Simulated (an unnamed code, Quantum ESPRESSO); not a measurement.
**LiBr (P6_3mc): phonons by linear response**

Aim: the phonon dispersion of LiBr (P6_3mc), checked by a second program.

Main program and level: Quantum ESPRESSO 7.5; DFT LDA, scalar-relativistic, plane waves, PseudoDojo norm-conserving pseudopotentials.

**1. Set-up**

The structure is hexagonal, space group P6_3mc (No. 186). The conventional cell has a = 4.140 Å, b = 4.140 Å, c = 6.693 Å, α = 90.00°, β = 90.00°, γ = 120.00°. Nearest to Li lie 4 Br at 2.52 to 2.54 Å. Nearest to Br lie 4 Li at 2.52 to 2.54 Å. Farther neighbours and most contacts between anions are not listed.

Structure file:

```cif
data_structure
_symmetry_space_group_name_H-M 'P6_3mc'
_symmetry_Int_Tables_number 186
_cell_length_a 4.1399
_cell_length_b 4.1399
_cell_length_c 6.6933
_cell_angle_alpha 90.000
_cell_angle_beta 90.000
_cell_angle_gamma 120.000
_cell_volume 99.34
loop_
_atom_site_label
_atom_site_type_symbol
_atom_site_symmetry_multiplicity
_atom_site_Wyckoff_symbol
_atom_site_fract_x
_atom_site_fract_y
_atom_site_fract_z
_atom_site_occupancy
Li1 Li 2 b 0.66667 0.33333 0.87688 1
Br1 Br 2 b 0.66667 0.33333 0.49812 1
```

**2. A first look**

Before anything dear is run, a loose run with smearing shows whether this is a metal and how far the cell is from rest.

File probe.in:

```
 &control
    calculation='scf',
    prefix='x',
    outdir='./tmp',
    pseudo_dir='./pseudo',
    tprnfor=.true.,
    tstress=.true.,
    verbosity='high',
 /
 &system
    ibrav=4,
    celldm(1)=7.82322234,
    celldm(3)=1.61678746,
    nat=4,
    ntyp=2,
    ecutwfc=66.0,
    occupations='smearing',
    smearing='gaussian',
    degauss=0.01,
 /
 &electrons
    conv_thr=1.0d-07,
    mixing_beta=0.7,
    electron_maxstep=100,
 /
ATOMIC_SPECIES
 Li      6.9400  Li.upf
 Br     79.9040  Br.upf
ATOMIC_POSITIONS crystal
 Li     0.666666670   0.333333330   0.876875240
 Li     0.333333330   0.666666670   0.376875240
 Br     0.666666670   0.333333330   0.498122760
 Br     0.333333330   0.666666670   0.998122760
K_POINTS automatic
 6 6 4 0 0 0
```

On the command line:

```
OMP_NUM_THREADS=1 mpirun -n 4 pw.x -nk 4 -in probe.in > probe.out
```

The log of the run:

```text
[banners, grids, parts of the stress and lines that vanish by symmetry left out]
Program PWSCF v.7.5
     bravais-lattice index     =            4
     lattice parameter (alat)  =       7.8232  a.u.
[...]
kinetic-energy cutoff     =      66.0000  Ry
     charge density cutoff     =     264.0000  Ry
     scf convergence threshold =      1.0E-07
[...]
Exchange-correlation= SLA  PW   NOGX NOGC
                           (   1   4   0   0   0   0   0)
[...]
12 Sym. Ops. (no inversion) found ( 6 have fractional translation)
[...]
(     0          1          0      )
                  (     0          0          1      )
[...]
(  0.0000000  1.0000000  0.0000000 )
                  (  0.0000000  0.0000000  1.0000000 )
[...]
(     0         -1          0      )       (  0.0000000 )
[...]
( -0.8660254 -0.5000000  0.0000000 )
                  (  0.0000000  0.0000000  1.0000000 )
[...]
number of k points=    21  Gaussian smearing, width (Ry)=  0.0100
[...]
c_bands:  1 eigenvalues not converged
[...]
End of self-consistent calculation
[...]
the Fermi energy is     3.6162 ev
!    total energy              =     -92.05172245 Ry
[...]
convergence has been achieved in   6 iterations
[...]
atom    1 type  1   force =     0.00000000    0.00000000   -0.00013212
     atom    2 type  1   force =     0.00000000   -0.00000000   -0.00013212
     atom    3 type  2   force =    -0.00000000    0.00000000    0.00013212
     atom    4 type  2   force =     0.00000000   -0.00000000    0.00013212
[...]
Total force =     0.000264     Total SCF correction =     0.000006
[...]
total   stress  (Ry/bohr**3)                   (kbar)     P=      -17.41
[...]
XML data file, charge density, pseudopotentials, collected wavefunctions

   JOB DONE.
```

Run time: 7.5 s. Hardware: 4 MPI ranks of Arm Neoverse V2, shared host; 30 s of CPU time.

Read from the output:

| Item | Value |
| --- | --- |
| volume per atom | 24.84 Å³ |
| pressure | -1.741 GPa |
| gap on the k-mesh | 4.633 eV |

A gap of 4.6 eV opens on this mesh, so the crystal is taken as an insulator; the start stands at -1.7 GPa.

**3. Relaxation**

Frequencies change by per cents with a per cent of volume, so the structure is first brought to rest at this level of theory.

File relax.in:

```
 &control
    calculation='vc-relax',
    prefix='x',
    outdir='./tmp',
    pseudo_dir='./pseudo',
    tprnfor=.true.,
    tstress=.true.,
    forc_conv_thr=2.0d-05,
    etot_conv_thr=1.0d-07,
    nstep=40,
 /
 &system
    ibrav=4,
    celldm(1)=7.82322234,
    celldm(3)=1.61678746,
    nat=4,
    ntyp=2,
    ecutwfc=66.0,
    occupations='fixed',
    nbnd=12,
 /
 &electrons
    conv_thr=1.0d-11,
    mixing_beta=0.7,
    electron_maxstep=100,
 /
 &ions
 /
 &cell
    press_conv_thr=0.1,
 /
ATOMIC_SPECIES
 Li      6.9400  Li.upf
 Br     79.9040  Br.upf
ATOMIC_POSITIONS crystal
 Li     0.666666670   0.333333330   0.876875240
 Li     0.333333330   0.666666670   0.376875240
 Br     0.666666670   0.333333330   0.498122760
 Br     0.333333330   0.666666670   0.998122760
K_POINTS automatic
 6 6 4 0 0 0
```

On the command line:

```
OMP_NUM_THREADS=1 mpirun -n 4 pw.x -nk 4 -in relax.in > relax.out
```

The log of the run:

```text
[banners, grids, parts of the stress and lines that vanish by symmetry left out]
[banner, memory and clock lines left out]
Program PWSCF v.7.5

[...]
kinetic-energy cutoff     =      66.0000  Ry
     charge density cutoff     =     264.0000  Ry
     scf convergence threshold =      1.0E-11
[...]
energy convergence thresh.=      1.0E-07
     force convergence thresh. =      2.0E-05
     press convergence thresh. =      1.0E-01
     Exchange-correlation= SLA  PW   NOGX NOGC
                           (   1   4   0   0   0   0   0)
[...]
12 Sym. Ops. (no inversion) found ( 6 have fractional translation)
[...]
number of k points=    21
[...]
End of self-consistent calculation
[...]
highest occupied, lowest unoccupied level (ev):    -0.0036    4.6303
!    total energy              =     -92.05172248 Ry
[...]
convergence has been achieved in   9 iterations
[...]
atom    1 type  1   force =     0.00000000    0.00000000   -0.00013162
     atom    2 type  1   force =     0.00000000    0.00000000   -0.00013162
     atom    3 type  2   force =     0.00000000    0.00000000    0.00013162
     atom    4 type  2   force =    -0.00000000   -0.00000000    0.00013162
     Total force =     0.000263     Total SCF correction =     0.000000
[...]
total   stress  (Ry/bohr**3)                   (kbar)     P=      -17.22
[...]
number of bfgs steps    =   0
[...]
CELL_PARAMETERS (alat=  7.82322234)
[...]
ATOMIC_POSITIONS (crystal)
Li               0.6666666700        0.3333333300        0.8768648337
Li               0.3333333300        0.6666666700        0.3768648337
Br               0.6666666700        0.3333333300        0.4981331663
Br               0.3333333300        0.6666666700        0.9981331663
[...]
New effective cutoffs (rho, wfc):  265.50   66.39
[...]
End of self-consistent calculation
[...]
highest occupied, lowest unoccupied level (ev):     0.0579    4.7141
!    total energy              =     -92.05237799 Ry
[...]
convergence has been achieved in   6 iterations
[...]
atom    1 type  1   force =    -0.00000000    0.00000000   -0.00010722
     atom    2 type  1   force =    -0.00000000   -0.00000000   -0.00010722
     atom    3 type  2   force =     0.00000000    0.00000000    0.00010722
     atom    4 type  2   force =    -0.00000000   -0.00000000    0.00010722
     Total force =     0.000214     Total SCF correction =     0.000000
[...]
total   stress  (Ry/bohr**3)                   (kbar)     P=      -15.58
[...]
number of bfgs steps    =   1
[...]
WARNING: bfgs curvature condition failed, Theta= 0.889
[...]
CELL_PARAMETERS (alat=  7.82322234)
[...]
ATOMIC_POSITIONS (crystal)
[...]
New effective cutoffs (rho, wfc):  267.97   67.00
[...]
End of self-consistent calculation
[...]
highest occupied, lowest unoccupied level (ev):     0.1517    4.8417
!    total energy              =     -92.05322723 Ry
[...]
convergence has been achieved in   7 iterations
[...]
atom    1 type  1   force =    -0.00000000    0.00000000   -0.00006464
     atom    2 type  1   force =     0.00000000    0.00000000   -0.00006464
     atom    3 type  2   force =     0.00000000    0.00000000    0.00006464
     atom    4 type  2   force =     0.00000000   -0.00000000    0.00006464
     Total force =     0.000129     Total SCF correction =     0.000000
[...]
total   stress  (Ry/bohr**3)                   (kbar)     P=       -0.14
[...]
number of bfgs steps    =  12
[...]
highest occupied, lowest unoccupied level (ev):     0.6046    5.4261
!    total energy              =     -92.05494841 Ry
[...]
convergence has been achieved in   5 iterations
[...]
Total force =     0.000172     Total SCF correction =     0.000000
[...]
total   stress  (Ry/bohr**3)                   (kbar)     P=       -0.06
[...]
number of bfgs steps    =  13
[...]
highest occupied, lowest unoccupied level (ev):     0.6068    5.4294
!    total energy              =     -92.05494853 Ry
[...]
convergence has been achieved in   5 iterations
[...]
Total force =     0.000108     Total SCF correction =     0.000000
[...]
total   stress  (Ry/bohr**3)                   (kbar)     P=        0.03
[...]
number of bfgs steps    =  14
[...]
New effective cutoffs (rho, wfc):  281.30   70.33
[...]
highest occupied, lowest unoccupied level (ev):     0.6067    5.4299
!    total energy              =     -92.05494856 Ry
[...]
convergence has been achieved in   5 iterations
[...]
Total force =     0.000069     Total SCF correction =     0.000000
[...]
total   stress  (Ry/bohr**3)                   (kbar)     P=        0.04
[...]
number of bfgs steps    =  15
[...]
CELL_PARAMETERS (alat=  7.82322234)
[...]
ATOMIC_POSITIONS (crystal)
[...]
New effective cutoffs (rho, wfc):  281.30   70.33
[...]
End of self-consistent calculation
[...]
highest occupied, lowest unoccupied level (ev):     0.6062    5.4294
!    total energy              =     -92.05494859 Ry
[...]
convergence has been achieved in   5 iterations
[...]
atom    1 type  1   force =    -0.00000000    0.00000000   -0.00000720
     atom    2 type  1   force =    -0.00000000    0.00000000   -0.00000720
     atom    3 type  2   force =    -0.00000000   -0.00000000    0.00000720
     atom    4 type  2   force =    -0.00000000    0.00000000    0.00000720
     Total force =     0.000014     Total SCF correction =     0.000000
[...]
total   stress  (Ry/bohr**3)                   (kbar)     P=        0.03
[...]
bfgs converged in  17 scf cycles and  16 bfgs steps
[...]
End of BFGS Geometry Optimization
     Final enthalpy           =     -92.0549485915 Ry
     File ./tmp/x.bfgs deleted, as requested
[...]
CELL_PARAMETERS (alat=  7.82322234)
[...]
ATOMIC_POSITIONS (crystal)
[...]
Br               0.6666666700        0.3333333300        0.4972768498
Br               0.3333333300        0.6666666700        0.9972768498
[...]
Final scf calculation at the relaxed structure.
[...]
kinetic-energy cutoff     =      66.0000  Ry
     charge density cutoff     =     264.0000  Ry
     scf convergence threshold =      1.0E-13
[...]
press convergence thresh. =      1.0E-01
     Exchange-correlation= SLA  PW   NOGX NOGC
                           (   1   4   0   0   0   0   0)
[...]
12 Sym. Ops. (no inversion) found ( 6 have fractional translation)
[...]
number of k points=    21
[...]
End of self-consistent calculation
[...]
highest occupied, lowest unoccupied level (ev):     0.6062    5.4296
!    total energy              =     -92.05466870 Ry
[...]
convergence has been achieved in  12 iterations
[...]
atom    1 type  1   force =    -0.00000000    0.00000000   -0.00000700
     atom    2 type  1   force =    -0.00000000   -0.00000000   -0.00000700
     atom    3 type  2   force =    -0.00000000   -0.00000000    0.00000700
     atom    4 type  2   force =     0.00000000    0.00000000    0.00000700
     Total force =     0.000014     Total SCF correction =     0.000000
[...]
total   stress  (Ry/bohr**3)                   (kbar)     P=       -0.81
[...]
XML data file, charge density, pseudopotentials, collected wavefunctions
```

Run time: 90 s. Hardware: 4 MPI ranks.

The steps of the relaxation:

| step | energy less that of the first step (eV) | largest force (eV/Å) | pressure (GPa) | volume (Å³) |
| --- | --- | --- | --- | --- |
| 1 | 0.0000 | 0.0034 | -1.72 | 99.34 |
| 2 | -0.0089 | 0.0028 | -1.56 | 98.47 |
| 3 | -0.0205 | 0.0017 | -1.30 | 97.18 |
| 4 | -0.0336 | 0.0003 | -0.89 | 95.27 |
| 5 | -0.0433 | 0.0041 | -0.20 | 92.47 |
| 6 | -0.0438 | 0.0052 | 0.01 | 91.67 |
| 7 | -0.0438 | 0.0050 | 0.00 | 91.72 |
| 8 | -0.0438 | 0.0046 | -0.01 | 91.75 |
| 9 | -0.0438 | 0.0038 | -0.02 | 91.79 |
| 10 | -0.0438 | 0.0024 | -0.03 | 91.82 |
| 11 | -0.0438 | 0.0009 | -0.03 | 91.83 |
| 12 | -0.0439 | 0.0008 | -0.03 | 91.82 |
| 13 | -0.0439 | 0.0025 | -0.01 | 91.77 |
| 14 | -0.0439 | 0.0022 | -0.01 | 91.74 |
| 15 | -0.0439 | 0.0014 | 0.00 | 91.71 |
| 16 | -0.0439 | 0.0009 | 0.00 | 91.70 |
| 17 | -0.0439 | 0.0002 | 0.00 | 91.71 |
| 18 | -0.0401 | 0.0002 | -0.08 | 91.71 |

| conventional cell, symmetrised | before | after | change |
| --- | --- | --- | --- |
| a (Å) | 4.140 | 4.042 | -2.4 % |
| b (Å) | 4.140 | 4.042 | -2.4 % |
| c (Å) | 6.693 | 6.480 | -3.2 % |
| volume (Å³/atom) | 24.84 | 22.93 | -7.7 % |

The relaxed structure:

```xyz
4
Lattice="4.0424 0.0000 0.0000 -2.0212 3.5009 0.0000 0.0000 0.0000 6.4802" Properties=species:S:1:pos:R:3 pbc="T T T"
Li    2.0212    1.1670    5.6878
Li    0.0000    2.3339    2.4477
Br    2.0212    1.1670    3.2225
Br    0.0000    2.3339    6.4626
```

The last row of the table of steps is pw.x's closing run on a basis chosen anew for the final cell, so its energy can jump.

Numbers from this step:

```
volume per atom   : 22.93 Å³
pressure          : -0.08067 GPa
gap on the k-mesh : 4.823 eV
```

The volume changes by -7.7 % from the cell with which this run began.

**4. Ground state**

The response is built on this ground state, so it is converged far tighter than an energy would need. With a gap, occupations are fixed, which also allows the response to an electric field.

File scf.in:

```
 &control
    calculation='scf',
    prefix='x',
    outdir='./tmp',
    pseudo_dir='./pseudo',
    tprnfor=.true.,
    tstress=.true.,
 /
 &system
    ibrav=4,
    celldm(1)=7.63910912,
    celldm(3)=1.60304038,
    nat=4,
    ntyp=2,
    ecutwfc=66.0,
    occupations='fixed',
    nbnd=12,
 /
 &electrons
    conv_thr=1.0d-12,
    mixing_beta=0.7,
    electron_maxstep=100,
 /
ATOMIC_SPECIES
 Li      6.9400  Li.upf
 Br     79.9040  Br.upf
ATOMIC_POSITIONS crystal
 Li     0.666666667   0.333333333   0.877721150
 Li     0.333333333   0.666666667   0.377721150
 Br     0.666666667   0.333333333   0.497276850
 Br     0.333333333   0.666666667   0.997276850
K_POINTS automatic
 6 6 4 0 0 0
```

On the command line:

```
OMP_NUM_THREADS=1 mpirun -n 4 pw.x -nk 4 -in scf.in > scf.out
```

The log of the run:

```text
[banners, grids, parts of the stress and lines that vanish by symmetry left out]
[banner, memory and clock lines left out]
Program PWSCF v.7.5

[...]
kinetic-energy cutoff     =      66.0000  Ry
     charge density cutoff     =     264.0000  Ry
     scf convergence threshold =      1.0E-12
[...]
Exchange-correlation= SLA  PW   NOGX NOGC
                           (   1   4   0   0   0   0   0)
[...]
12 Sym. Ops. (no inversion) found ( 6 have fractional translation)
[...]
number of k points=    21
[...]
End of self-consistent calculation
[...]
highest occupied, lowest unoccupied level (ev):     0.6062    5.4296
!    total energy              =     -92.05466870 Ry
[...]
convergence has been achieved in  11 iterations
[...]
atom    1 type  1   force =     0.00000000    0.00000000   -0.00000699
     atom    2 type  1   force =    -0.00000000   -0.00000000   -0.00000699
     atom    3 type  2   force =     0.00000000    0.00000000    0.00000699
     atom    4 type  2   force =    -0.00000000   -0.00000000    0.00000699
     Total force =     0.000014     Total SCF correction =     0.000000
[...]
total   stress  (Ry/bohr**3)                   (kbar)     P=       -0.81
[...]
XML data file, charge density, pseudopotentials, collected wavefunctions
```

Elapsed: 6.7 s, on 4 MPI ranks.

The cell stands at -0.081 GPa, close enough for phonons.

(Continued in part 2 of 4.)

[Host names and launcher messages were left out of these logs when they were recorded.]

[Logs are printed without paths, hosts, clocks, repeated set-up lines and the standing remarks that a program may print on its own settings, such as how far it seeks lower states.]

[Hosts, paths, dates, database ids (printed as entryN), source tags and the programs' standing remarks are cut or masked in the printed files.]
